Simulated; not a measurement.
# Al_H (−1) in a 128-atom cell of AlH3 (Fd-3m)

Aim: the structure, spin and electronic states of Al_H in AlH3 (Fd-3m) with charge −1. The model is a cell of 128 host atoms with 1 H taken out and 1 Al put in.

Main program and level: unnamed code; plane-wave PAW DFT, LDA, r2SCAN and PBEsol; relaxation and single points of a defect supercell at fixed charge in a uniform background.

**1. The structure**

The cell holds 128 atoms: 33 Al and 95 H. Cell: a = 12.656 Å, b = 12.656 Å, c = 12.656 Å, α = 60.0°, β = 60.0°, γ = 60.0°. It derives from AlH3 (space group Fd-3m). Nearest the centre at fractional (0.349, 0.349, 0.651): Al22 at 0.00 Å, Al19 at 1.71 Å, Al20 at 1.71 Å, H13 at 2.33 Å, H15 at 2.33 Å, H32 at 2.33 Å, H30 at 2.33 Å, H25 at 2.50 Å. The cell carries charge −1.

Screening for the image-charge correction: ε∞ = 3.71, ε0 = 7.72, computed on the host (DFPT, LDA).

The cell's shortest repeat is 12.7 Å.

The total moment is held at 1 μB.

**2. Relaxing the atoms, LDA**

Each atom starts 0.03 Å or so off its site in a random direction: a symmetric start keeps its symmetry, and would miss off-centre moves and Jahn–Teller distortions. Forces are taken at the zone centre alone. The cell holds 1 electron more than the neutral one, with a uniform background that keeps it neutral on the whole. The electron count is odd, so at least one spin is unpaired; this run locks the moment at 1 μB.

File qm1_M1.relax/input.yaml:

```yaml
crystal:
  lattice:
    - [0.0, 4.47456488, 4.47456488]
    - [4.47456488, 0.0, 4.47456488]
    - [4.47456488, 4.47456488, 0.0]
  atoms:
    - { symbol: Al, position: [0.125, 0.625, 0.625] }
    - { symbol: Al, position: [0.625, 0.125, 0.625] }
    - { symbol: Al, position: [0.625, 0.625, 0.125] }
    - { symbol: Al, position: [0.625, 0.625, 0.625] }
    - { symbol: H, position: [0.30253662, 0.30253662, 0.69746338] }
    - { symbol: H, position: [0.69746338, 0.69746338, 0.30253662] }
    - { symbol: H, position: [0.30253662, 0.69746338, 0.30253662] }
    - { symbol: H, position: [0.69746338, 0.30253662, 0.69746338] }
    - { symbol: H, position: [0.69746338, 0.30253662, 0.30253662] }
    - { symbol: H, position: [0.30253662, 0.69746338, 0.69746338] }
    - { symbol: H, position: [0.94746338, 0.94746338, 0.55253662] }
    - { symbol: H, position: [0.55253662, 0.55253662, 0.94746338] }
    - { symbol: H, position: [0.94746338, 0.55253662, 0.94746338] }
    - { symbol: H, position: [0.55253662, 0.94746338, 0.55253662] }
    - { symbol: H, position: [0.55253662, 0.94746338, 0.94746338] }
    - { symbol: H, position: [0.94746338, 0.55253662, 0.55253662] }
  supercell: [2, 2, 2]
  defects: [{ substitution: { at: 21, symbol: Al } }]
total_charge: -1
basis:
  ecutwfc: 420
  xc_grid: 2
hamiltonian:
  xc: lda
kpoints:
  mp_grid: { grid: [1, 1, 1] }
magnetization:
  spin_polarized: true
  initial_magnetization: 1
  spin_locking: { lock_magnetization: hard }
scf:
  occupations: { method: fixed }
  max_iter: 60
output:
  forces: true
  charged_corrections: { epsilon: 3.71, static_epsilon: 7.72 }
relax:
  f_tol: 0.02
  max_steps: 80
  random_displacement: { amplitude: 0.03, seed: 448 }
checkpoint:
  write: "../qm1_M1.relax.run"
  compress: false
  write_wavefunctions: true
  write_every: 100000
```

Command:

```console
$ dft run input.yaml --threads 4 --pin off --max-ram 6594MiB --backend cpu --events-out ev --progress --plain --runs-dir out
```

Numbers of over 12 decimals in the logs are rounded to 6 here.

Output:

```text
[... repeated set-up lines and file paths are left out, and long positions are rounded to six places ...]
Engine: dft, aarch64-unknown-linux-gnu
Pseudopotentials: kind: paw
Pseudopotential: Al, paw, valence charge 3, recommended cutoff 420 eV (normal), Al.paw
Pseudopotential: H, paw, valence charge 1, recommended cutoff 420 eV (normal), H.paw
Functional definition: SPW92
  exchange = slater_x
  correlation = pw_c
Crystal: 128 atoms, lattice volume = 1433.417 Å³
Basis set: ecut = 420 eV, 27941 PW (Γ), exchange–correlation on 180×180×180 points (8 copies of the dense FFT grid, shifted against one another)
Bands: 226, of which v1, the nominal top of the filled ones, is band 98 counted from 1 (97 counted from 0)
Symmetry: 1 space group operations
k-points: 1
Non-local potential: Al, projectors of the file, l = 0: 2, l = 1: 2, l = 2: 1
Non-local potential: H, projectors of the file, l = 0: 2, l = 1: 1
PAW form: soft (Blöchl's): semilocal exchange-correlation on the pseudo side does not see the compensation charge
PAW frozen core: Al, regenerated for the run's functional, and the local potential with it (the file was generated under x = pbe(κ = 0.804, μ = 0.219515), c = pbe(β = 0.066725))
PAW one-centre angular grid: Al, 110 points (default); XC on 64 Gauss nodes
PAW one-centre angular grid: H, 110 points (default); XC on 64 Gauss nodes
Initial density: superposition of atomic densities (chi_scale 0.1, normalization cell, long waves kept (reshape's long-wave potential 0.07 eV rms))
Starting moments: Σ|m| = 1 μB on 128 of 128 sites
Initial wavefunctions: pseudopotential atomic-orbital guess
Functional: x = slater, c = lda
SCF iter   1: F=—  HF=-18417.855310 eV  |F-HF|=—  |Δ(HF+E_count)|=         —  Δρ=3.69e-2 (↑3.67e-2 ↓3.69e-2)  dr2=7.03e1  dr2_m=4.92e-2  M=1.000 μB ∫|m|=1.023 μB  β_m=0.30  ethr=3.10e-3  ⟨swp⟩=5.0  Hψ=1492  notcnv=0  defer=246
preconditioner: auto → Resta (q_TF=auto, 1.957 Å⁻¹)  ε∞=2.4  [insulator: Δε(μ)=0.086 eV  Ē_g=11.399 eV  n_scr=168 (ndim 8)  ℏωp=13.7 eV  f_vac=0.006  ε∞_Penn≈2.4]
spin=Collinear: Resta preconditioning applied to the charge; magnetization (m = ρ↑ − ρ↓) channel mixes plain (no charge-response kernel on spin).
SCF iter   2: F=—  HF=-18403.124400 eV  |F-HF|=—  |Δ(HF+E_count)|=    1.47e1  Δρ=2.47e-2 (↑2.43e-2 ↓2.47e-2)  dr2=3.18e1  dr2_m=1.78e-2  M=1.000 μB ∫|m|=1.014 μB  β_m=0.60  ethr=3.10e-3  ⟨swp⟩=4.0  Hψ=686  notcnv=0  defer=246
SCF iter   3: F=—  HF=-18390.464335 eV  |F-HF|=—  |Δ(HF+E_count)|=    1.27e1  Δρ=2.57e-3 (↑2.57e-3 ↓2.36e-3)  dr2=9.19e-1  dr2_m=2.37e-3  M=1.000 μB ∫|m|=1.041 μB  β_m=0.58  ethr=3.10e-3  ⟨swp⟩=2.0  Hψ=674  notcnv=0  defer=246
SCF iter   4: F=—  HF=-18390.340138 eV  |F-HF|=—  |Δ(HF+E_count)|=   1.24e-1  Δρ=1.33e-3 (↑1.33e-3 ↓1.30e-3)  dr2=1.41e-1  dr2_m=2.23e-4  M=1.000 μB ∫|m|=1.051 μB  β_m=0.79  ethr=4.71e-4  ⟨swp⟩=3.0  Hψ=412  notcnv=0  defer=249
SCF iter   5: F=—  HF=-18390.385915 eV  |F-HF|=—  |Δ(HF+E_count)|=   4.58e-2  Δρ=5.08e-4 (↑5.08e-4 ↓3.58e-4)  dr2=4.51e-2  dr2_m=3.73e-4  M=1.000 μB ∫|m|=1.050 μB  β_m=0.72  ethr=7.23e-5  ⟨swp⟩=2.5  Hψ=392  notcnv=0  defer=253
SCF iter   6: F=—  HF=-18390.385930 eV  |F-HF|=—  |Δ(HF+E_count)|=   1.48e-5  Δρ=1.63e-4 (↑1.63e-4 ↓1.16e-4)  dr2=3.55e-3  dr2_m=3.73e-5  M=1.000 μB ∫|m|=1.051 μB  β_m=0.82  ethr=2.31e-5  ⟨swp⟩=4.0  Hψ=380  notcnv=0  defer=253
SCF iter   7: F=—  HF=-18390.387622 eV  |F-HF|=—  |Δ(HF+E_count)|=   1.69e-3  Δρ=5.72e-5 (↑5.72e-5 ↓5.28e-5)  dr2=4.01e-4  dr2_m=1.63e-6  M=1.000 μB ∫|m|=1.052 μB  β_m=0.80  ethr=1.82e-6  ⟨swp⟩=2.0  Hψ=469  notcnv=0  defer=252
SCF iter   8: F=—  HF=-18390.387762 eV  |F-HF|=—  |Δ(HF+E_count)|=   1.41e-4  Δρ=2.49e-5 (↑2.49e-5 ↓2.49e-5)  dr2=7.78e-5  dr2_m=1.88e-7  M=1.000 μB ∫|m|=1.052 μB  β_m=0.73  ethr=2.06e-7  ⟨swp⟩=2.0  Hψ=325  notcnv=0  defer=252
SCF iter   9: F=—  HF=-18390.387772 eV  |F-HF|=—  |Δ(HF+E_count)|=   9.93e-6  Δρ=6.03e-6 (↑6.03e-6 ↓5.58e-6)  dr2=4.21e-6  dr2_m=2.90e-8  M=1.000 μB ∫|m|=1.052 μB  β_m=0.70  ethr=5.13e-9  ⟨swp⟩=3.0  Hψ=1086  notcnv=0
SCF iter  10: F=-18390.387776 eV  HF=-18390.387775 eV  |F-HF|=5.67e-7  |Δ(HF+E_count)|=   3.15e-6  Δρ=1.66e-6 (↑1.54e-6 ↓1.66e-6)  dr2=1.90e-7  dr2_m=4.12e-9  M=1.000 μB ∫|m|=1.052 μB  ethr=2.16e-9  ⟨swp⟩=3.0  Hψ=664  notcnv=0
SCF 1 converged in 10 iterations: F = -18390.387776 eV  dr2 = 1.90e-7
  greatest PAW one-centre occupation: 0.714 electrons in one spin orbital (limit 2), on the Al atom at site 21 (counted from 0), in its partial waves of l = 0
relax step   1: F+E_penalty+E_count = -18390.38777590 eV  Δ(F+E_penalty+E_count) = +0.000e0 eV  max|allowed force component| = 1.637e1 eV/Å  Δτ_max = 0.0000 Å  (10 SCF iters, dr2 threshold 1.00e-5 eV, accepted)
[... the SCF cycles and remarks between the steps are left out from here to the last step ...]
relax step   2: F+E_penalty+E_count = -18397.87060092 eV  Δ(F+E_penalty+E_count) = -7.483e0 eV  max|allowed force component| = 8.174e0 eV/Å  Δτ_max = 0.1994 Å  (6 SCF iters, dr2 threshold 1.00e-4 eV, accepted)
relax step   3: F+E_penalty+E_count = -18400.26651069 eV  Δ(F+E_penalty+E_count) = -2.396e0 eV  max|allowed force component| = 4.379e0 eV/Å  Δτ_max = 0.1948 Å  (6 SCF iters, dr2 threshold 1.00e-4 eV, accepted)
relax step   4: F+E_penalty+E_count = -18401.36050166 eV  Δ(F+E_penalty+E_count) = -1.094e0 eV  max|allowed force component| = 4.109e0 eV/Å  Δτ_max = 0.1947 Å  (7 SCF iters, dr2 threshold 1.00e-4 eV, accepted)
relax step   5: F+E_penalty+E_count = -18402.18255227 eV  Δ(F+E_penalty+E_count) = -8.221e-1 eV  max|allowed force component| = 2.543e0 eV/Å  Δτ_max = 0.1960 Å  (6 SCF iters, dr2 threshold 1.00e-4 eV, accepted)
relax step   6: F+E_penalty+E_count = -18402.71630457 eV  Δ(F+E_penalty+E_count) = -5.338e-1 eV  max|allowed force component| = 1.320e0 eV/Å  Δτ_max = 0.1951 Å  (5 SCF iters, dr2 threshold 1.00e-4 eV, accepted)
relax step   7: F+E_penalty+E_count = -18403.11370923 eV  Δ(F+E_penalty+E_count) = -3.974e-1 eV  max|allowed force component| = 5.989e-1 eV/Å  Δτ_max = 0.1949 Å  (5 SCF iters, dr2 threshold 1.00e-4 eV, accepted)
relax step   8: F+E_penalty+E_count = -18403.41846142 eV  Δ(F+E_penalty+E_count) = -3.048e-1 eV  max|allowed force component| = 3.817e-1 eV/Å  Δτ_max = 0.1950 Å  (5 SCF iters, dr2 threshold 7.39e-5 eV, accepted)
relax step   9: F+E_penalty+E_count = -18403.62965118 eV  Δ(F+E_penalty+E_count) = -2.112e-1 eV  max|allowed force component| = 1.307e-1 eV/Å  Δτ_max = 0.1958 Å  (6 SCF iters, dr2 threshold 3.00e-5 eV, accepted)
relax step  10: F+E_penalty+E_count = -18403.67521164 eV  Δ(F+E_penalty+E_count) = -4.556e-2 eV  max|allowed force component| = 1.100e-1 eV/Å  Δτ_max = 0.1509 Å  (6 SCF iters, dr2 threshold 2.00e-6 eV, accepted)
relax step  11: F+E_penalty+E_count = -18403.68541819 eV  Δ(F+E_penalty+E_count) = -1.021e-2 eV  max|allowed force component| = 2.312e-2 eV/Å  Δτ_max = 0.0533 Å  (6 SCF iters, dr2 threshold 1.42e-6 eV, accepted)
relax step  12: F+E_penalty+E_count = -18403.68665010 eV  Δ(F+E_penalty+E_count) = -1.232e-3 eV  max|allowed force component| = 5.586e-2 eV/Å  Δτ_max = 0.0485 Å  (7 SCF iters, accepted)
relax step  13: F+E_penalty+E_count = -18403.69086029 eV  Δ(F+E_penalty+E_count) = -4.210e-3 eV  max|allowed force component| = 4.895e-2 eV/Å  Δτ_max = 0.0470 Å  (7 SCF iters, accepted)
relax step  14: F+E_penalty+E_count = -18403.67873975 eV  Δ(F+E_penalty+E_count) = +1.212e-2 eV  max|allowed force component| = 1.787e-1 eV/Å  Δτ_max = 0.1980 Å  (7 SCF iters, dr2 threshold 1.84e-6 eV, rejected (line search))
relax step  15: F+E_penalty+E_count = -18403.69997317 eV  Δ(F+E_penalty+E_count) = -9.113e-3 eV  max|allowed force component| = 4.624e-2 eV/Å  Δτ_max = 0.0990 Å  (8 SCF iters, accepted)
relax step  16: F+E_penalty+E_count = -18403.70477079 eV  Δ(F+E_penalty+E_count) = -4.798e-3 eV  max|allowed force component| = 6.716e-2 eV/Å  Δτ_max = 0.0654 Å  (6 SCF iters, dr2 threshold 1.64e-6 eV, accepted)
relax step  17: F+E_penalty+E_count = -18403.70407379 eV  Δ(F+E_penalty+E_count) = +6.970e-4 eV  max|allowed force component| = 7.196e-2 eV/Å  Δτ_max = 0.0605 Å  (6 SCF iters, dr2 threshold 4.02e-6 eV, rejected (line search))
SCF iter   1: F=—  HF=-18403.707615 eV  |F-HF|=—  |Δ(HF+E_count)|=         —  Δρ=3.51e-4 (↑3.43e-4 ↓3.51e-4)  dr2=6.09e-3  dr2_m=1.16e-5  M=1.000 μB ∫|m|=1.063 μB  β_m=0.30  ethr=2.97e-5  ⟨swp⟩=5.0  Hψ=780  notcnv=0  defer=251
SCF iter   2: F=—  HF=-18403.706588 eV  |F-HF|=—  |Δ(HF+E_count)|=   1.03e-3  Δρ=2.44e-4 (↑2.39e-4 ↓2.44e-4)  dr2=2.71e-3  dr2_m=7.01e-6  M=1.000 μB ∫|m|=1.064 μB  β_m=0.61  ethr=3.12e-6  ⟨swp⟩=1.0  Hψ=468  notcnv=0  defer=246
SCF iter   3: F=—  HF=-18403.705801 eV  |F-HF|=—  |Δ(HF+E_count)|=   7.87e-4  Δρ=2.29e-5 (↑2.24e-5 ↓2.29e-5)  dr2=2.91e-5  dr2_m=1.99e-7  M=1.000 μB ∫|m|=1.064 μB  β_m=0.64  ethr=1.39e-6  ⟨swp⟩=2.0  Hψ=385  notcnv=0  defer=246
SCF iter   4: F=—  HF=-18403.706150 eV  |F-HF|=—  |Δ(HF+E_count)|=   3.49e-4  Δρ=5.39e-6 (↑5.39e-6 ↓5.06e-6)  dr2=1.83e-6  dr2_m=2.41e-8  M=1.000 μB ∫|m|=1.064 μB  β_m=0.74  ethr=1.49e-8  ⟨swp⟩=2.0  Hψ=401  notcnv=0  defer=246
SCF iter   5: F=—  HF=-18403.706150 eV  |F-HF|=—  |Δ(HF+E_count)|=   5.78e-8  Δρ=1.12e-6 (↑1.12e-6 ↓1.11e-6)  dr2=1.31e-7  dr2_m=1.16e-9  M=1.000 μB ∫|m|=1.064 μB  β_m=0.81  ethr=9.39e-10  ⟨swp⟩=2.0  Hψ=331  notcnv=0  defer=246
SCF iter   6: F=-18403.706150 eV  HF=-18403.706150 eV  |F-HF|=6.83e-9  |Δ(HF+E_count)|=   5.20e-8  Δρ=3.29e-7 (↑3.29e-7 ↓3.12e-7)  dr2=1.43e-8  dr2_m=7.94e-11  M=1.000 μB ∫|m|=1.064 μB  ethr=5.13e-11  ⟨swp⟩=3.0  Hψ=850  notcnv=0
SCF 18 converged in 6 iterations: F = -18403.706150 eV  dr2 = 1.43e-8
relax step  18: F+E_penalty+E_count = -18403.70615018 eV  Δ(F+E_penalty+E_count) = -1.379e-3 eV  max|allowed force component| = 1.031e-2 eV/Å  Δτ_max = 0.0183 Å  (6 SCF iters, accepted)
NSCF: frozen V_eff on 1 k-points
the band table was solved once a step of the walk had ended and its energy, with any forces and stress, was formed, with the checks that follow a solve (2893 applications of the Hamiltonian). They found nothing against the state; [...]
SCF converged after 6 iterations
Stability checked in part: among states of this total moment the steps that led to this state did not find it unstable. No probe was made; neither looks for a lower state of another moment (fixed_total_moment; see scf.lower_state_search)
Magnetization: 1.0000 μB (98.0000 up, 97.0000 down)
Absolute magnetization: 1.0658 μB (∫|ρ↑−ρ↓|, with the PAW one-centre terms)
Spin contamination: 0.0003 ħ² per cell (⟨S²⟩ above its minimum at these occupations)
Per-site moments (μB) at R_I (Å): [(0.00209555, 0.703170), (0.00209915, 0.703272), (0.018186, 0.706032), [... 125 left out ...]
Free energy (F): -18403.706150 eV
Harris-Foulkes:  -18403.706150 eV  (|F-HF|=6.83e-9)
Internal energy: -18403.706150 eV  (E = F + TS)
E sigma→0 (E₀):  -18403.706150 eV
Fermi energy:    2.669972 (↑ 2.669972, ↓ 0.874784) eV
--- Per-component energies (eV) ---
  E_band       = -747.119920
  E_kinetic    = 2109.926375
  E_local      = -3122.411951  (includes V_loc(G=0)·N_el)
  E_nonlocal   = 484.897493
  E_hartree    = 1025.236236
  E_xc         = -2148.444365
  E_vxc        = -2077.620539  (∫ρ·V_xc dr)
  E_paw        = -14675.895165  (= ΣΔE_a)
  E_vpaw       = -192.265316  (= ΣTr[D̂ρ^β])
  E_aug_tail   = -0.118371  (compensation charges beyond the density's cutoff)
  E_ewald      = -2078.735047
  E_core_change = 1.838646  (= ΣΔE_core)
  E_smearing   = -0.000000  (= −TS)
  E_closure    = -0.000000  (closes the sum)
  E_deformation_potential = -7.787154  (in the stress; not in F)
  Σ components = -18403.706150   (vs F -18403.706150, Δ=0.00e0)
--- Forces (eV/Å), atoms counted from 1 ---
  atom   1  Al    -0.00462830     0.00058274     0.00014794
  atom   2  Al     0.00069234    -0.00729432    -0.00138455
  [... 10 atoms left out ...]
  atom  13  H      0.00292760     0.00241588    -0.00577394
  [... 1 atom left out ...]
  atom  15  H      0.00413696     0.00251118    -0.00538267
  [... 3 atoms left out ...]
  atom  19  Al    -0.00454491    -0.00667184     0.00780158
  atom  20  Al     0.00393094    -0.00099114     0.00140736
  [... 1 atom left out ...]
  atom  22  Al    -0.00228980     0.00105968     0.00732719
  atom  23  H      0.00174667     0.00267926     0.00185695
  atom  24  H      0.00181680    -0.00434407     0.00097788
  [... 1 atom left out ...]
  atom  26  H     -0.00327596     0.00268229    -0.00194851
  [... 3 atoms left out ...]
  atom  30  H      0.00044925    -0.00134526    -0.00226503
  [... 1 atom left out ...]
  atom  32  H      0.00017457    -0.00023193     0.00080915
  [... 96 atoms left out ...]
  max |Σ_I F_I| component: 2.07e-5 eV/Å
--- Charged-cell corrections in eV (Makov–Payne, q = -1.000 e, ε = 7.720) ---
  F (periodic)     = -18403.706150  (uncorrected; the corrections below are reported, never added to it)
  E_corr1          = +0.238902  (monopole, q²α_M/2εL)
  F Makov-Payne    = -18403.467248  (F + E_corr1; no measured alignment; for a localised charge, not one spread in a band: unchecked)
  no potential alignment in this run, which stands beside a crystal: run the host's input off dft write-host-input, and read the two finished runs by dft place-levels (neither reads a slab, a wire or a sheet, whose cell leaves a vacuum)
--- Band table (eV) ---
  k-point 0 ↑: bands = ["-9.1686", "-8.5735", "-8.5489", "-8.5297", [... 218 left out ...] "10.5108", "10.5615", "10.5859", "10.6399"]
  k-point 0 ↓: bands = ["-9.1511", "-8.5507", "-8.5384", "-8.5173", [... 218 left out ...] "10.5277", "10.5838", "10.6009", "10.6562"]
--- Relaxed structure (18 steps of the walk, 16 accepted, 0 SCFs on fresh bases) ---
  F+E_penalty+E_count = -18403.70615018 eV   max|allowed force component| = 1.031e-2 eV/Å
  atoms:
    - { symbol: Al, position: [0.063978, 0.312261, 0.311087] }
    - { symbol: Al, position: [0.312286, 0.063964, 0.311072] }
    [... 10 atoms left out ...]
    - { symbol: H, position: [0.475799, 0.277476, 0.480604] }
    [... 1 atom left out ...]
    - { symbol: H, position: [0.277654, 0.475630, 0.480553] }
    [... 3 atoms left out ...]
    - { symbol: Al, position: [0.313624, 0.313458, 0.577867] }
    - { symbol: Al, position: [0.304762, 0.304465, 0.806548] }
    [... 1 atom left out ...]
    - { symbol: Al, position: [0.437607, 0.437706, 0.584704] }
    - { symbol: H, position: [0.146761, 0.347146, 0.656188] }
    - { symbol: H, position: [0.346552, 0.139288, 0.861039] }
    [... 1 atom left out ...]
    - { symbol: H, position: [0.139552, 0.346526, 0.860805] }
    [... 3 atoms left out ...]
    - { symbol: H, position: [0.297338, 0.473318, 0.747092] }
    [... 1 atom left out ...]
    - { symbol: H, position: [0.473495, 0.297022, 0.747139] }
    [... 96 atoms left out ...]
```

The job ended after 2.7 min (4 threads of Arm Neoverse V2, shared host; peak memory 2 GiB).

The steps of the relaxation:

| step | energy less that of the first step (eV) | largest force component (eV/Å) |
| --- | --- | --- |
| 1 | 0.0000 | 16.3719 |
| 2 | -7.4828 | 8.1736 |
| 3 | -9.8787 | 4.3793 |
| 4 | -10.9727 | 4.1091 |
| 5 | -11.7948 | 2.5430 |
| 6 | -12.3285 | 1.3196 |
| 7 | -12.7259 | 0.5989 |
| 8 | -13.0307 | 0.3817 |
| 9 | -13.2419 | 0.1307 |
| 10 | -13.2874 | 0.1100 |
| 11 | -13.2976 | 0.0231 |
| 12 | -13.2989 | 0.0559 |
| 13 | -13.3031 | 0.0489 |
| 14 | -13.2910 | 0.1787 |
| 15 | -13.3122 | 0.0462 |
| 16 | -13.3170 | 0.0672 |
| 17 | -13.3163 | 0.0720 |
| 18 | -13.3184 | 0.0103 |

Relaxation steps 14, 17 were tried and not accepted.

The atoms that moved most (Å, from the sites as typed, ahead of the random displacement, the mean shift of all atoms taken out):

| atom | dx | dy | dz | length |
| --- | --- | --- | --- | --- |
| Al22 | 0.200 | 0.199 | 1.595 | 1.619 |
| H30 | -0.265 | -0.074 | 0.188 | 0.333 |
| H32 | -0.075 | -0.264 | 0.187 | 0.332 |
| Al20 | -0.126 | -0.123 | -0.138 | 0.224 |
| Al19 | 0.146 | 0.147 | 0.022 | 0.208 |
| H24 | 0.003 | 0.090 | -0.124 | 0.153 |
| H26 | 0.088 | 0.002 | -0.122 | 0.150 |
| H12 | 0.078 | 0.080 | 0.090 | 0.144 |

The largest force component ends at 0.0103 eV/Å, within the tolerance of 0.02 eV/Å. The energy fell by 13.32 eV, counted from the randomly displaced start.

Neighbours of Al22 at the end:

| atom | distance (Å) |
| --- | --- |
| H30 | 2.014 |
| H32 | 2.017 |
| Al20 | 2.633 |
| H15 | 2.670 |
| H13 | 2.671 |
| Al19 | 2.772 |
| H57 | 2.788 |
| H87 | 2.789 |

(Part 1 of 3 ends here.)

[Logs are printed without paths, hosts, clocks, repeated set-up lines and the standing remarks that a program may print on its own settings, such as how far it seeks lower states.]

[Hosts, paths, dates, database ids (printed as entryN), source tags and the programs' standing remarks are cut or masked in the printed files.]

[A defect's name tells the site on which it was built; relaxed atoms can leave that site.]

[For some hosts the program warned that the k-mesh of the response run may be too coarse for force constants and the static dielectric constant; such warnings are not shown here.]
